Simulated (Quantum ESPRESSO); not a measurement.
# Bands by layer and vacuum level of bilayer GeS2, part 6 of 8

Wanted: the bands by layer, the work function or ionisation potential, and valence spectra of bilayer GeS2.

Quantum ESPRESSO 7.5; DFT, PBEsol, plane waves, ultrasoft GBRV pseudopotentials, scalar-relativistic.

So far. Step 2 (The crystal that the slab is cut from): At this level the gap is 1.04 eV on the k-mesh of the self-consistent run, which can miss the band edges.

## Step 7: Bands by layer (continued)

A(k,E), total over k along the path and E. Zero: valence-band maximum.

Ten even steps from '_' (0.03 eV⁻¹) to '@' (6.43 eV⁻¹), each cell a mean:
```
______::--==****::______________::----====++++==::==..______
========++==..__::____________..::::....______..====++======
....----....::::..::________..::__________________..--==....
====::..::....::==----______--..______________..--..__..====
--------::::..____--++==--==..____....______----::--==------
::::....____________::============----======..________..::::
______________________..::..________________________________
____________________________________________________________
____________________..::::::::::::::::------..______________
____________..::--==****++**==--::::::::....----____________
______..::::------==--::::::----::::__________..==::________
::::------==--==--..::::::::....::::--::..........--====::::
--::..::----::::::::..____..----::..::::============::..::--
..--==--::--==--::::::::--::..::++****++++++--::..::====--..
@@##++====::..____..--##%%##====----======++++==--====++##@@
====++====--::--==**##::..::--::....________..--....--++====
______....::::--==--________........::::..__..::++==::______
________..::----..____________....__..::--====--====..______
==========--..__________________......____________..--======
____________________::::::::..______________________________
________________::--::::::::::--..__________________________
____________..--::..__________..--::________________________
```
Columns: k along the path (Å⁻¹) from 0 to 3.08; rows upwards: E (eV) from -7.14 to 4.54.

A(k,E), top over k along the path and E. Zero: valence-band maximum.

Values in eV⁻¹, 12 rows by 16 columns, each cell a mean:
```
0.49 0.61 0.98 0.90 0.61 0.07 0.05 0.05 0.27 0.57 0.61 0.68 0.74 0.91 0.65 0.49
0.58 0.62 0.39 0.41 0.57 0.33 0.05 0.16 0.27 0.06 0.05 0.05 0.12 0.29 0.61 0.60
0.75 0.60 0.42 0.25 0.25 0.85 0.78 0.63 0.45 0.45 0.49 0.64 0.65 0.58 0.61 0.74
0.07 0.06 0.03 0.02 0.03 0.12 0.50 0.51 0.41 0.40 0.36 0.19 0.04 0.03 0.05 0.07
0.02 0.02 0.02 0.03 0.06 0.16 0.31 0.21 0.14 0.11 0.11 0.10 0.03 0.02 0.02 0.02
0.04 0.07 0.26 0.49 0.73 0.91 0.81 0.85 0.56 0.28 0.08 0.06 0.13 0.13 0.05 0.04
0.56 0.59 0.64 0.60 0.55 0.38 0.34 0.41 0.56 0.54 0.65 0.64 0.61 0.56 0.47 0.55
1.07 0.91 0.80 0.61 0.40 0.41 1.01 1.00 1.23 1.50 1.49 1.44 0.91 0.91 1.13 1.10
0.78 0.83 0.66 0.62 0.84 1.10 0.51 0.49 0.37 0.39 0.24 0.26 0.79 0.66 0.71 0.75
0.13 0.17 0.35 0.58 0.41 0.06 0.04 0.07 0.21 0.25 0.53 0.61 0.63 0.77 0.32 0.14
0.43 0.42 0.27 0.08 0.07 0.28 0.34 0.30 0.08 0.08 0.05 0.04 0.03 0.07 0.37 0.44
0.02 0.02 0.02 0.20 0.57 0.36 0.30 0.33 0.50 0.16 0.01 0.01 0.01 0.01 0.02 0.02
```
Columns: k along the path (Å⁻¹) from 0 to 3.08; rows upwards: E (eV) from -7.14 to 4.54.

A(k,E), middle over k along the path and E. Zero: valence-band maximum.

Ten even steps from '_' (0.01 eV⁻¹) to '@' (2.34 eV⁻¹), each cell a mean:
```
______..::==++++::______________::--==========--..::..______
====--==++--..__::____________::--::..________..==++==--====
....--==....::::..::________..==__________________..====....
++==::..::....::==----______==..______________..::..__..==++
==------::::..____::==++==++..______________..::..--==------
::::....____________..----::::..............__________..::::
______________________..::..________________________________
____________________________________________________________
____________________..--========++++**##@@@@--______________
____________::--==++**++++++++++++++++==----%%%%..__________
______..----------++++========----::..________--@@==________
::--====--++++**==::::::::::........::::..........**%%++--::
--::::--==--::..::::..____..::--......::----========--::----
::--==--::::==--::::::::--::....--::....____........==**--::
@@**======--..______::##%%++::......::------::....::::::**@@
++++**++==--::----++##--..==++::....__________..__..--++**++
______....::::::==--________::::........______..----::______
________..::--==..____________::::....::--====------..______
++++++++==--..__________________..::::..____________--==++++
____________________......::..______________________________
________________::::::::::::::--..__________________________
______________--::..__________..==::________________________
```
Columns: k along the path (Å⁻¹) from 0 to 3.08; rows upwards: E (eV) from -7.14 to 4.54.

Peaks of A(k,E) at the labelled points: for each region the eleven nearest the zero at most, each over 6 % of that point's highest, and the highest may be left out; weight and spread sum the levels within three half widths or 0.3 eV, so near peaks share levels. Peaks of the spectral function, the first 40 of 70 rows:

```tsv
point	weight on	E (eV)	A (1/eV)	weight near the peak	rms spread of levels (eV)
M	total	-5.36	6.416	2	0
M	total	-3.52	7.242	2	0
M	total	-3.2	8.62	4	0.086
M	total	-3.04	8.386	4	0.086
M	total	-1.88	6.486	2	0
M	total	1.96	6.536	2	0
M	total	2.64	6.569	2	0
M	total	3.68	6.462	2	0
M	top	-5.36	1.768	0.551	0
M	top	-3.52	1.966	0.517	0
M	top	-3.2	3.249	1.372	0.084
M	top	-1.88	1.924	0.592	0
M	top	1.96	2.075	0.636	0
M	top	2.64	1.987	0.604	0
M	top	3.68	2.135	0.662	0
M	middle	-5.36	2.88	0.899	0
M	middle	-3.52	3.311	0.967	0
M	middle	-3.04	3.344	1.256	0.076
M	middle	-1.88	2.639	0.815	0
M	middle	1.96	2.386	0.729	0
M	middle	2.64	2.595	0.792	0
M	middle	3.68	2.191	0.677	0
Γ	total	-3.16	8.065	4	0.115
Γ	total	-2.64	3.7	1	0
Γ	total	-1.52	3.403	1	0
Γ	total	-0.84	3.746	1	0
Γ	total	-0.48	4.834	2	0.075
Γ	total	-0.36	5.086	3	0.137
Γ	total	-0.18	4.351	2	0.093
Γ	total	1.22	3.51	1	0
Γ	total	1.64	3.955	2	0.144
Γ	total	1.96	5.661	2	0.045
Γ	top	-3.16	3.06	1.268	0.089
Γ	top	-2.64	1.159	0.313	0
Γ	top	-1.52	1.031	0.305	0
Γ	top	-0.84	0.595	0.123	0
Γ	top	-0.48	1.88	0.838	0.075
Γ	top	-0.36	1.884	0.963	0.113
Γ	top	1.22	1.194	0.341	0
Γ	top	1.64	1.471	0.627	0.14
```

States with weight above 0.08 nearest the zero at M of the zone, within the window kept, -7.4 to 4.5 eV (levels that the program groups as degenerate share a row):

```tsv
E (eV)	weight, total	weight, top	weight, middle
-5.37	2.00	0.55	0.90
-3.52	2.00	0.52	0.97
-3.21	2.00	0.83	0.34
-3.03	2.00	0.54	0.92
-1.89	2.00	0.59	0.81
1.96	2.00	0.64	0.73
2.64	2.00	0.60	0.79
3.68	2.00	0.66	0.68
```

States with weight above 0.08 nearest the zero at Γ of the zone, within the window kept, -7.4 to 4.5 eV (levels that the program groups as degenerate share a row):

```tsv
E (eV)	weight, total	weight, top	weight, middle
-2.65	1.00	0.31	0.37
-1.53	1.00	0.30	0.39
-0.85	1.00	0.12	0.76
-0.50	1.00	0.43	0.15
-0.35	1.00	0.41	0.18
-0.16	1.00	0.13	0.75
1.21	1.00	0.34	0.32
1.64	1.00	0.39	0.22
1.92	1.00	0.23	0.53
2.01	1.00	0.35	0.31
```

States with weight above 0.08 nearest the zero at X of the zone, within the window kept, -7.4 to 4.5 eV (levels that the program groups as degenerate share a row):

```tsv
E (eV)	weight, total	weight, top	weight, middle
-4.73	2.00	0.66	0.67
-3.14	2.00	0.75	0.51
-2.64	2.00	0.98	0.04
-1.94	2.00	0.65	0.70
-0.12	2.00	0.09	1.82
1.70	2.00	0.86	0.29
4.38	2.00	0.67	0.67
```

Wall times in the study that this comes from, which may hold more runs than are used here (Quantum ESPRESSO's pw.x, PBEsol, GeS2, 6 atoms, cutoff 544.2 eV), all on 8 MPI ranks of Arm Neoverse N1, shared host:

| run | k-mesh | wall time |
| --- | --- | --- |
| SCF | 8×8×1 | 74 s |
| bands at fixed density | – | 73 s |

Each time is that of one step. Some steps read the files of earlier runs, which need not all be listed here.

(Continued in part 7 of 8.)

[Logs are printed without paths, hosts, clocks, repeated set-up lines and the standing remarks that a program may print on its own settings, such as how far it seeks lower states.]

[Hosts, paths, dates, database ids (printed as entryN), source tags and the programs' standing remarks are cut or masked in the printed files.]

[Maps of the electrostatic potential energy from the unnamed code leave out the sawtooth potential of an applied field or a dipole correction, so their vacuum need not be flat; work functions include it.]
